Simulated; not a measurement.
# Direct or indirect: WSO sheet (P3m1)

```
CELL_PARAMETERS angstrom
3.00519 0.00000 0.00000
-1.50260 2.60257 0.00000
0.00000 0.00000 29.44928
ATOMIC_POSITIONS crystal
W 0.66667 0.33333 0.32992
S 0.00000 0.00000 0.27440
O 0.00000 0.00000 0.36950
```

Method: PBE, independent particles, without spin-orbit coupling, line width 0.1 eV (Gaussian). The band structure gives a fundamental gap of 1.55 eV. The spectrum of vertical transitions near the edge:

| E (eV) | absorbance (%), E ∥ xy |
| --- | --- |
| 1.08 | 0.00 |
| 1.20 | 0.00 |
| 1.32 | 0.00 |
| 1.44 | 0.00 |
| 1.56 | 0.00 |
| 1.68 | 0.00 |
| 1.80 | 0.00 |
| 1.92 | 0.00 |
| 2.04 | 0.00 |
| 2.16 | 0.16 |
| 2.28 | 2.87 |
| 2.40 | 7.90 |
| 2.52 | 10.91 |
| 2.64 | 11.66 |
| 2.76 | 11.90 |
| 2.88 | 12.80 |
| 3.00 | 12.92 |
| 3.12 | 13.55 |
| 3.24 | 15.31 |
| 3.36 | 15.49 |
| 3.48 | 12.12 |
| 3.60 | 9.91 |

Problem. Is the gap direct or indirect, and about where do vertical transitions set in?

Solution. Indirect, by the band path, whose least direct gap is 2.33 eV. The curves fit this: they stay near zero above 1.55 eV and rise only from about 2.3 eV, though a forbidden direct transition would look alike. Lines are broadened by 0.1 eV, which spreads the edge, and phonons, which would give weak absorption from the fundamental gap up, are left out.

Cells made by substitution are models, which may or may not match a known phase.

Wall times of the underlying runs (PBE, WSO, 3 atoms, cutoff 420 eV), all on 4 threads of Intel Xeon Platinum 8488C (Sapphire Rapids), shared host:

| run | k-mesh | dense mesh | wall time |
| --- | --- | --- | --- |
| cell relaxation | 11×11×1 | – | 14 s |
| SCF and bands | 10×10×1 | – | 4.6 s |
| SCF and optical response | 10×10×1 | 18×18×1 | 19 s |

[Logs are printed without paths, hosts, clocks, repeated set-up lines and the standing remarks that a program may print on its own settings, such as how far it seeks lower states.]
